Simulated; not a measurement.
## G0W0 on several functionals: InSe (R3m)

One-shot GW is not self-consistent; how far does the start matter for InSe (R3m)?

Main program and level: unnamed code; G0W0 on several functionals, plane waves, PAW.

In doubt: masses and optical values from hybrid runs of this build are listed as unsure (step 4), which bears on the screening that GW takes from such a start.

## Step 1: The starting structure

It takes space group R3m (No. 160, trigonal). Conventional cell: a = 4.000 Å, b = 4.000 Å, c = 24.950 Å, α = 90.00°, β = 90.00°, γ = 120.00°. Nearest to In lie 3 Se at 2.64 Å and 1 In at 2.80 Å. Nearest to Se lie 3 In at 2.64 Å. Nearest to Se lie 3 In at 2.64 Å. Farther neighbours and most contacts between anions are not listed.

The cell and positions come from the Crystallography Open Database and are kept as given unless a step says otherwise. The default PAW set here is soft_2. Its files were made with PBE.

## Step 2: G0W0 on LDA

G0W0 replaces the xc potential by the self-energy, built once from these orbitals. Only a window of levels is corrected, while the sums run over the empty bands that the input names.

This step: G0W0 on LDA, plane waves, PAW.

input.yaml reads:

```yaml
crystal:
  lattice:
    - [2.0, 1.1547005384, 8.3166666667]
    - [-2.0, 1.1547005384, 8.3166666667]
    - [0.0, -2.3094010768, 8.3166666667]
  atoms:
    - { symbol: In, position: [0.0, 0.0, 0.0] }
    - { symbol: In, position: [0.1122, 0.1122, 0.1122] }
    - { symbol: Se, position: [0.6155, 0.6155, 0.6155] }
    - { symbol: Se, position: [0.83, 0.83, 0.83] }
kpoints:
  mp_grid: { grid: [4, 4, 4] }
hamiltonian:
  xc: lda
scf:
  occupations: { method: fixed }
gw:
  n_empty_bands: 343
  ecut_chi: 120
  qp_bands: [v2, c2]
  qp_kpoints: band_edges
  screening: { model: contour_deformation }
```

On the command line:

```bash
$ dft run input.yaml --threads 3 --pin off --max-ram 92160MiB --backend cuda --events-out ev --progress --plain --runs-dir out --devices 1 --max-vram 13GiB
```

Numbers of over 12 decimals in the logs are rounded to 6 here.

The program printed:

```text
GPUs: using 1 of 1 available (devices: 1).
Engine: dft, x86_64-unknown-linux-gnu
Pseudopotentials: kind: paw
Pseudopotential: In, paw, valence charge 13, recommended cutoff 420 eV (normal), In.paw
Pseudopotential: Se, paw, valence charge 16, recommended cutoff 420 eV (normal), Se.paw
Functional definition: SPW92
  exchange = slater_x
  correlation = pw_c
device memory: the entry about to start is reckoned to put 4.2 GiB on a device that reports 50.6 GiB free (of which the cap on the GPU budget leaves the run 13.0 GiB)
GPU FFT provider: cuFFT
GPU libraries: cuBLAS 13.8.2, cuFFT 12.4.0, cuSOLVER 12.3.4
Crystal: 4 atoms, lattice volume = 115.239 Å³
Basis set: ecut = 420 eV, 2283 PW (Γ)
Bands: 35, of which v1, the nominal top of the filled ones, is band 29 counted from 1 (28 counted from 0)
Symmetry: 6 space group operations
Space group: R3m (ITA 160), of the structure as read, at distance tolerance 4.9e-5 Å
k-points: 13 of 64 (time reversal used)
Non-local potential: In, projectors of the file, l = 0: 2, l = 1: 2, l = 2: 2, l = 3: 2
Non-local potential: Se, projectors of the file, l = 0: 2, l = 1: 2, l = 2: 3, l = 3: 1
PAW form: soft (Blöchl's): semilocal exchange-correlation on the pseudo side does not see the compensation charge
PAW frozen core: In, regenerated for the run's functional, and the local potential with it (the file was generated under x = pbe(κ = 0.804, μ = 0.219515), c = pbe(β = 0.066725))
PAW frozen core: Se, regenerated for the run's functional, and the local potential with it (the file was generated under x = pbe(κ = 0.804, μ = 0.219515), c = pbe(β = 0.066725))
PAW one-centre angular grid: In, 590 points (default); XC on 64 Gauss nodes
PAW one-centre angular grid: Se, 590 points (default); XC on 64 Gauss nodes
Initial density: superposition of atomic densities (neutral atoms: chi_scale 0, normalization atom), corrected by the library's trained network
Initial wavefunctions: pseudopotential atomic-orbital guess
GPU buffer pool allocated for 216000 grid points (all kernels)
GPU transforms: local potential and band sums: pruned to the plane-wave sphere, on 60×60×60
Functional: x = slater, c = lda
SCF iter   1: F=—  HF=-21682.666601 eV  |F-HF|=—  |Δ(HF+E_count)|=         —  Δρ=6.49e-3  dr2=4.37e-2  ethr=1.77e-3  ⟨swp⟩=5.0  Hψ=1668  notcnv=0  defer=52
preconditioner: auto → Resta (q_TF=auto, 2.433 Å⁻¹)  ε∞=3.4  [insulator: Δε(μ)=0.160 eV  Ē_g=13.862 eV  n_scr=30 (ndim 8)  ℏωp=21.3 eV  f_vac=0.077  ε∞_Penn≈3.4]
SCF iter   2: F=—  HF=-21682.655127 eV  |F-HF|=—  |Δ(HF+E_count)|=   1.15e-2  Δρ=2.69e-3  dr2=4.36e-3  ethr=7.53e-5  ⟨swp⟩=2.6  Hψ=818  notcnv=0  defer=52
SCF iter   3: F=—  HF=-21682.654165 eV  |F-HF|=—  |Δ(HF+E_count)|=   9.62e-4  Δρ=8.23e-4  dr2=6.25e-4  ethr=7.51e-6  ⟨swp⟩=2.0  Hψ=711  notcnv=0  defer=52
SCF iter   4: F=—  HF=-21682.654072 eV  |F-HF|=—  |Δ(HF+E_count)|=   9.30e-5  Δρ=2.33e-4  dr2=5.72e-5  ethr=1.08e-6  ⟨swp⟩=2.0  Hψ=503  notcnv=0  defer=52
SCF iter   5: F=—  HF=-21682.654070 eV  |F-HF|=—  |Δ(HF+E_count)|=   1.33e-6  Δρ=4.24e-5  dr2=2.04e-6  ethr=9.87e-8  ⟨swp⟩=2.2  Hψ=579  notcnv=0  defer=17
SCF iter   6: F=—  HF=-21682.654071 eV  |F-HF|=—  |Δ(HF+E_count)|=   6.73e-7  Δρ=7.65e-6  dr2=1.01e-7  ethr=3.51e-9  ⟨swp⟩=2.4  Hψ=590  notcnv=0  defer=17
SCF iter   7: F=-21682.654071 eV  HF=-21682.654071 eV  |F-HF|=2.29e-10  |Δ(HF+E_count)|=   2.47e-8  Δρ=2.32e-6  dr2=9.18e-9  ethr=1.72e-10  ⟨swp⟩=8.4  Hψ=1561  notcnv=0
SCF 1 converged in 7 iterations: F = -21682.654071 eV  dr2 = 9.18e-9
  greatest PAW one-centre occupation: 1.000 electrons in one spin orbital (limit 2), on the Se atom at site 3 (counted from 0), in its partial waves of l = 2
device memory: the entry about to start is reckoned to put 5.6 GiB on a device that reports 47.7 GiB free (of which the cap on the GPU budget leaves the run 13.0 GiB)
NSCF: frozen V_eff on 13 k-points
the band table was solved once the SCF had ended and its energy, with any forces and stress, was formed, with the checks that follow a solve (1774 applications of the Hamiltonian). They found nothing against the state; the energy, forces and stress were not computed again (output.eigenvalues in the input reference)
device memory: the entry about to start is reckoned to put 5.6 GiB on a device that reports 55.8 GiB free (of which the cap on the GPU budget leaves the run 13.0 GiB)
NSCF: frozen V_eff on 13 k-points
G₀W₀ screening: q 1/13
[... further progress lines ...]
device memory: the entry about to start is reckoned to put 1.3 GiB on a device that reports 45.0 GiB free (of which the cap on the GPU budget leaves the run 13.0 GiB)
NSCF: frozen V_eff on 1 k-points
device memory: the entry about to start is reckoned to put 1.3 GiB on a device that reports 45.0 GiB free (of which the cap on the GPU budget leaves the run 13.0 GiB)
NSCF: frozen V_eff on 1 k-points
device memory: the entry about to start is reckoned to put 1.3 GiB on a device that reports 44.9 GiB free (of which the cap on the GPU budget leaves the run 13.0 GiB)
NSCF: frozen V_eff on 1 k-points
SCF converged after 7 iterations
Free energy (F): -21682.654071 eV
Harris-Foulkes:  -21682.654071 eV  (|F-HF|=2.29e-10)
Internal energy: -21682.654071 eV  (E = F + TS)
E sigma→0 (E₀):  -21682.654071 eV
Fermi energy:    7.199377 eV
--- Per-component energies (eV) ---
  E_band       = -923.298168
  E_kinetic    = 725.603392
  E_local      = -7864.046121  (includes V_loc(G=0)·N_el)
  E_nonlocal   = -437.816788
  E_hartree    = 3615.889658
  E_xc         = -633.621368
  E_vxc        = -398.393720  (∫ρ·V_xc dr)
  E_paw        = -11685.228157  (= ΣΔE_a)
  E_vpaw       = -180.427546  (= ΣTr[D̂ρ^β])
  E_aug_tail   = -0.001182  (compensation charges beyond the density's cutoff)
  E_ewald      = -5408.437302
  E_core_change = 5.003797  (= ΣΔE_core)
  E_smearing   = -0.000000  (= −TS)
  E_closure    = 0.000000  (closes the sum)
  Σ components = -21682.654071   (vs F -21682.654071, Δ=0.00e0)
--- Band table (eV; the first three rows and the last of 13) ---
  k-point 0: bands = [... 25 lower, 5.8552, 5.8552, 5.9882, 5.9882, 8.8226, 9.0939, 11.4489, 11.4489, ... 2 higher]
  k-point 1: bands = [... 25 lower, 5.1773, 5.2505, 5.4421, 6.1218, 9.0323, 9.2349, 11.0764, 11.3005, ... 2 higher]
  k-point 2: bands = [... 25 lower, 4.7004, 4.7986, 4.9596, 5.4723, 8.2074, 9.0418, 10.7183, 11.0811, ... 2 higher]
  k-point 12: bands = [... 25 lower, 5.7841, 6.0678, 6.0678, 7.1994, 7.3698, 9.1835, 11.3492, 11.3492, ... 2 higher]
--- G₀W₀: contour deformation, 9 samples at zero and on the imaginary axis and 1 off it, 64 q-points, 343 empty bands' worth ---
  eigenvalues of the whole cell's RPA ε∞ on this k-mesh (on a slab, of 1 + 4πα/V) = 11.4642, 11.4642, 610.7984; static W/v taken at q = 0 is 0.032089
  gw.qp_kpoints: band_edges: 8 of 13 stored k-points solved, in 1 pass; an edge of the gap read off the rows below is read off those points alone
    valence top: of the k-points left out ik 8 came nearest to being solved in a further pass, in band 29 (counted from 1, as in the quasiparticle table): it holds the edge there only if its correction is more favourable than any solved in that band by at least 0.783 eV; those differ by 0.091 eV
    conduction bottom: of the k-points left out ik 7 came nearest to being solved in a further pass, in band 30 (counted from 1, as in the quasiparticle table): it holds the edge there only if its correction is more favourable than any solved in that band by at least 0.825 eV; those differ by 0.126 eV
  `?` marks the rows in doubt; gw_qp.tsv's column doubts and the gw_qp event give each row's grounds
    ik  band        ε_KS         Σx   Σc(E_QP)       V_xc       Z   E_QP_lin       E_QP  E_QP is
     0    28      5.9882   -18.1108     1.8176   -15.9770  0.6805     5.6555     5.6720  root
     0    29      5.9882   -18.1108     1.8176   -15.9770  0.6805     5.6555     5.6720  root
     0    30      8.8226   -10.8444    -3.9027   -15.0988  0.6847     9.2082     9.1742  root
     0    31      9.0939    -8.5385    -4.1708   -13.0783  0.6981     9.5096     9.4630  root ?
     1    28      5.4421   -17.5832     1.9366   -15.3161  0.6763     5.0900     5.1117  root
     1    29      6.1218   -15.8124     1.3391   -14.1719  0.6822     5.8076     5.8203  root
     1    30      9.0323    -8.1685    -3.9661   -12.4639  0.7088     9.3829     9.3616  root
     1    31      9.2349    -9.7913    -4.0515   -14.2094  0.6957     9.6393     9.6014  root
     2    28      4.9596   -17.1865     2.0863   -14.7582  0.6703     4.5916     4.6176  root
     2    29      5.4723   -15.5608     1.4877   -13.7598  0.6810     5.1432     5.1589  root
     2    30      8.2074    -8.0295    -3.5875   -11.8840  0.7158     8.4785     8.4743  root
     2    31      9.0418    -9.7838    -4.0555   -14.1877  0.6910     9.4227     9.3902  root
     3    28      5.5467   -17.8208     1.9208   -15.5701  0.6775     5.1956     5.2169  root
     3    29      6.3560   -15.9324     1.2045   -14.4356  0.6882     6.0536     6.0636  root
     3    30      8.8058    -9.7552    -3.8685   -13.9945  0.7068     9.2139     9.1766  root
     3    31      9.2635    -8.1455    -4.0400   -12.5067  0.7027     9.6038     9.5847  root
     6    28      5.1583   -17.6278     2.0535   -15.2310  0.6736     4.7888     4.8150  root
     6    29      5.6313   -15.1811     1.3145   -13.5535  0.6873     5.3029     5.3182  root
     6    30      8.1440    -9.1003    -3.6934   -13.1288  0.7151     8.5019     8.4790  root
     6    31      9.0805    -8.9125    -3.8786   -13.0731  0.6924     9.3725     9.3625  root
     9    28      5.0809   -17.4869     2.0725   -15.0713  0.6728     4.7111     4.7378  root
     9    29      5.4329   -14.8663     1.3401   -13.2205  0.6828     5.1131     5.1270  root
     9    30      8.4998    -9.0289    -3.8044   -13.1587  0.7067     8.8456     8.8252  root
     9    31      8.7081    -8.9333    -3.7090   -12.9224  0.7015     8.9966     8.9882  root
    10    28      5.5796   -17.8734     1.9122   -15.6316  0.6783     5.2288     5.2501  root
    10    29      6.5694   -16.0374     1.1164   -14.6415  0.6904     6.2832     6.2899  root
    10    30      8.9372   -10.5569    -3.9313   -14.8814  0.7013     9.3777     9.3305  root ?
    10    31      9.4933    -7.7537    -4.0955   -12.1523  0.6992     9.8105     9.7966  root
    12    28      6.0678   -18.2625     1.7970   -16.1524  0.6819     5.7389     5.7547  root
    12    29      7.1994   -15.8728     0.5747   -15.0726  0.6985     6.9748     6.9739  root
    12    30      7.3698   -10.7869    -3.2166   -14.3683  0.7157     7.7684     7.7346  root
    12    31      9.1835    -8.3701    -4.2853   -13.0459  0.7064     9.6209     9.5740  root ?
```

Wall time 45 s (1 × NVIDIA H100 80GB HBM3 (shared by 6 runs) with 3 threads of AMD EPYC 7R13 (Zen 3), shared host); peak memory 1.6 GiB.

Numbers from this step:

- bands summed: 372
- RPA ε∞ on this mesh (eigenvalues): 11.46, 11.46, 610.8
- plane waves in the screening matrix: 363
- q-points in the mesh: 64
- G0W0 gap on the mesh: 0.7607 eV
- k of the valence top: -0.5, -0.5, -0.5
- k of the conduction bottom: -0.5, -0.5, -0.5
- starting gap on the mesh: 0.1705 eV
- Z at the valence top: 0.6985
- Z at the conduction bottom: 0.7157
- least direct G0W0 gap on the computed points: 0.7607 eV

The gap on the mesh goes from 0.17 eV to 0.76 eV, a correction of +0.59 eV. Between the two edge states, bare exchange in place of the xc potential would open the gap by 4.38 eV, and correlation takes back 3.79 eV.

## Step 3: G0W0 on r2SCAN

One-shot GW remembers its start. Another functional's orbitals and levels show by how much.

This step: G0W0 on r2SCAN, plane waves, PAW.

Changes to input.yaml since step 2:

```diff
@@ -13,3 +13,3 @@
 hamiltonian:
-  xc: lda
+  xc: r2scan
 scf:
```

The program printed:

```text
GPUs: using 1 of 1 available (devices: 1).
[...]
GPU FFT provider: cuFFT
GPU libraries: cuBLAS 13.8.2, cuFFT 12.4.0, cuSOLVER 12.3.4
Crystal: 4 atoms, lattice volume = 115.239 Å³
Basis set: ecut = 500 eV, 2947 PW (Γ), exchange–correlation on 256×256×256 points (64 copies of the dense FFT grid, shifted against one another)
Bands: 35, of which v1, the nominal top of the filled ones, is band 29 counted from 1 (28 counted from 0)
Symmetry: 6 space group operations
[...]
k-points: 13 of 64 (time reversal used)
[...]
GPU buffer pool allocated for 262144 grid points (all kernels)
[...]
SCF iter   1: F=—  HF=-22182.504228 eV  |F-HF|=—  |Δ(HF+E_count)|=         —  Δρ=6.27e-3  dr2=3.95e-2  dr2_τ=1.63e-2  ethr=1.77e-3  ⟨swp⟩=5.0  Hψ=1632  notcnv=0  defer=52
[...]
SCF iter   7: F=-22182.516963 eV  HF=-22182.516963 eV  |F-HF|=1.94e-8  |Δ(HF+E_count)|=   2.27e-7  Δρ=4.98e-6  dr2=3.98e-8  dr2_τ=2.19e-9  ethr=1.72e-10  ⟨swp⟩=9.6  Hψ=1767  notcnv=0
SCF 1 converged in 7 iterations: F = -22182.516963 eV  dr2 = 3.98e-8
[...]
NSCF: frozen V_eff on 13 k-points
[...]
G₀W₀ screening: q 1/13
[... further progress lines ...]
[...]
SCF converged after 7 iterations
Free energy (F): -22182.516963 eV
[...]
Internal energy: -22182.516963 eV  (E = F + TS)
E sigma→0 (E₀):  -22182.516963 eV
Fermi energy:    7.298662 eV
[...]
--- Band table (eV; the first three rows and the last of 13) ---
  k-point 0: bands = [... 25 lower, 5.8676, 5.8676, 5.9996, 5.9996, 9.4032, 9.8540, 11.9696, 11.9696, ... 2 higher]
  k-point 1: bands = [... 25 lower, 5.2185, 5.2604, 5.4498, 6.1994, 9.5778, 9.7996, 11.6964, 11.9465, ... 2 higher]
  k-point 2: bands = [... 25 lower, 4.7734, 4.8005, 4.9602, 5.5381, 8.6967, 9.5902, 11.2931, 11.6532, ... 2 higher]
  k-point 12: bands = [... 25 lower, 5.7957, 6.0794, 6.0794, 7.2987, 8.1124, 9.9053, 11.8729, 11.8729, ... 2 higher]
[...]
2    28      4.9602   -17.2612     1.9962   -14.8125  0.7496     4.5006     4.5078  root
     2    29      5.5381   -15.6663     1.4597   -13.7344  0.7615     5.0587     5.0659  root
     2    30      8.6967    -7.7650    -3.3873   -11.2166  0.7979     8.7610     8.7609  root
     2    31      9.5902    -9.6654    -3.8235   -13.7165  0.7804     9.8193     9.8178  root
     3    28      5.5541   -17.8869     1.8509   -15.6151  0.7571     5.1280     5.1334  root
     3    29      6.4359   -16.0662     1.2254   -14.4032  0.7691     5.9930     5.9982  root
     3    30      9.3994    -9.3632    -3.6871   -13.2453  0.7896     9.5951     9.5944  root
     3    31      9.7898    -8.0911    -3.7940   -12.0357  0.7867     9.9408     9.9403  root
[...]
12    28      6.0794   -18.3155     1.7434   -16.1868  0.7614     5.6901     5.6941  root
    12    29      7.2987   -16.3246     0.8341   -15.1216  0.7766     6.9273     6.9297  root
    12    30      8.1124   -10.2526    -3.3261   -13.7012  0.7983     8.2351     8.2349  root
    12    31      9.9053    -8.0969    -4.0231   -12.2493  0.7909    10.0350    10.0346  root
```

Wall time 46 s (1 × NVIDIA H100 80GB HBM3 (shared by 6 runs) with 3 threads); peak memory 2.3 GiB.

This step gave:

- bands summed: 372
- RPA ε∞ on this mesh (eigenvalues): 8.106, 8.106, 12.29
- plane waves in the screening matrix: 363
- q-points in the mesh: 64
- G0W0 gap on the mesh: 1.305 eV
- k of the valence top: -0.5, -0.5, -0.5
- k of the conduction bottom: -0.5, -0.5, -0.5
- starting gap on the mesh: 0.8137 eV
- Z at the valence top: 0.7766
- Z at the conduction bottom: 0.7983
- least direct G0W0 gap on the computed points: 1.305 eV

Against the run with 4×4×4 mesh, 343 empty bands, screening to 120 eV on LDA, the gap moves by +0.54 eV, while the start moved by +0.64 eV.

## Step 4: G0W0 on HSE06

This step: G0W0 on HSE06, plane waves, PAW.

Changes to input.yaml since step 3:

```diff
@@ -13,3 +13,3 @@
 hamiltonian:
-  xc: r2scan
+  xc: hse06
 scf:
```

The program printed:

```text
GPUs: using 1 of 1 available (devices: 1).
[...]
davidson cushion auto → on  (no smearing: the cushion is to keep the highest requested band from converging to the state above it; pin scf.eigensolver.cushion to override)
[...]
GPU FFT provider: cuFFT
GPU libraries: cuBLAS 13.8.2, cuFFT 12.4.0, cuSOLVER 12.3.4
Crystal: 4 atoms, lattice volume = 115.239 Å³
Basis set: ecut = 420 eV, 2283 PW (Γ)
[...]
2    30      8.8218    -7.4743    -3.3512   -10.7995  0.8123     8.7958     8.7958  root
     2    31      9.8311    -9.3711    -3.7745   -13.2089  0.7979     9.8945     9.8944  root
[...]
12    28      5.8157   -18.1942     1.6306   -16.3017  0.7789     5.5529     5.5538  root
    12    29      7.1109   -16.2170     0.8085   -15.1136  0.7933     6.8154     6.8159  root
    12    30      8.2397    -9.9679    -3.3465   -13.3607  0.8129     8.2860     8.2860  root
    12    31     10.0496    -7.9787    -3.9461   -11.9724  0.8057    10.0973    10.0972  root
[key lines of the parts left out:]
Free energy (F): -22146.846244 eV
Fermi energy:    7.110869 eV
```

Wall time 87 s (1 × NVIDIA H100 80GB HBM3 (shared by 6 runs) with 3 threads); peak memory 2.1 GiB.

Numbers from this step:

| Quantity | Value |
| --- | --- |
| bands summed | 372 |
| RPA ε∞ on this mesh (eigenvalues) | 7.161, 7.161, 8.313 |
| plane waves in the screening matrix | 363 |
| G0W0 gap on the mesh | 1.470 eV |
| k of the valence top | -0.5, -0.5, -0.5 |
| k of the conduction bottom | -0.5, -0.5, -0.5 |
| starting gap on the mesh | 1.129 eV |
| least direct G0W0 gap on the computed points | 1.470 eV |

Against the run with 4×4×4 mesh, 343 empty bands, screening to 120 eV on r2SCAN, the gap moves by +0.16 eV, while the start moved by +0.32 eV.

## Step 5: The starts together

All on the 4×4×4 mesh with 343 empty bands and screening to 120 eV. Times are wall times on 1 × NVIDIA H100 80GB HBM3 (shared by 6 runs) with 3 threads of AMD EPYC 7R13 (Zen 3), shared host, good to a factor of about two.

```csv
start,starting gap (eV),shift (eV),G0W0 gap (eV),RPA ε∞ (harmonic mean),"Z (valence, conduction)",time
LDA,0.17,+0.59,0.76,17.04,"0.70, 0.72",45 s
r2SCAN,0.81,+0.49,1.31,9.14,"0.78, 0.80",46 s
HSE06,1.13,+0.34,1.47,7.51,"0.79, 0.81",87 s
```

How the two edges are built up, in eV (the quasiparticle level is the starting level plus Σx plus Σc less Vxc):

| run | edge | start | Σx | Σc | Vxc | Z | QP |
| --- | --- | --- | --- | --- | --- | --- | --- |
| LDA | valence top | 7.20 | -15.87 | 0.57 | -15.07 | 0.70 | 6.97 |
| LDA | conduction bottom | 7.37 | -10.79 | -3.22 | -14.37 | 0.72 | 7.73 |
| r2SCAN | valence top | 7.30 | -16.32 | 0.83 | -15.12 | 0.78 | 6.93 |
| r2SCAN | conduction bottom | 8.11 | -10.25 | -3.33 | -13.70 | 0.80 | 8.23 |
| HSE06 | valence top | 7.11 | -16.22 | 0.81 | -15.11 | 0.79 | 6.82 |
| HSE06 | conduction bottom | 8.24 | -9.97 | -3.35 | -13.36 | 0.81 | 8.29 |

For a hybrid start, Vxc holds its share of exact exchange.

## Step 6: Results

```
G0W0@LDA     : 0.76 eV (start 0.17 eV)
G0W0@r2SCAN  : 1.31 eV (start 0.81 eV)
G0W0@HSE06   : 1.47 eV (start 1.13 eV)
known limits : not at the basis limit; screening runs away on this mesh; no spin-orbit coupling
```

In words: The starting gaps span 0.96 eV and the G0W0 gaps 0.71 eV. Between LDA and HSE06, 0.71 eV of the 0.96 eV survives, 74 %. The smallest correction, +0.34 eV, is on HSE06, the start nearest to reproducing itself. Bands and cutoff are finite, so the gap is not at the basis limit. The miss can reach some tenths of an eV and take either sign; the mesh is an error of its own. For the LDA start: On this mesh the RPA ε∞ passes 90, more than nearly any semiconductor shows; a coarse mesh does this where one point with a narrow direct gap carries much weight. The screening is then too strong, and the G0W0 gap should not be taken as the material's. The many-body steps are scalar-relativistic: spin-orbit coupling is not in them.

[Paths, hosts, dates, memory and timing lines, banners, echoed tables and standing remarks are left out of the program output.]

[Logs are printed without paths, hosts, clocks, repeated set-up lines and the standing remarks that a program may print on its own settings, such as how far it seeks lower states.]

[Runs of the session that timed out or met a known fault of the program may be left out.]

[Cells called generated may have been cut or substituted from an entry of the Crystallography Open Database or the Materials Project.]

[Hosts, paths, dates, database ids (printed as entryN), source tags and the programs' standing remarks are cut or masked in the printed files.]
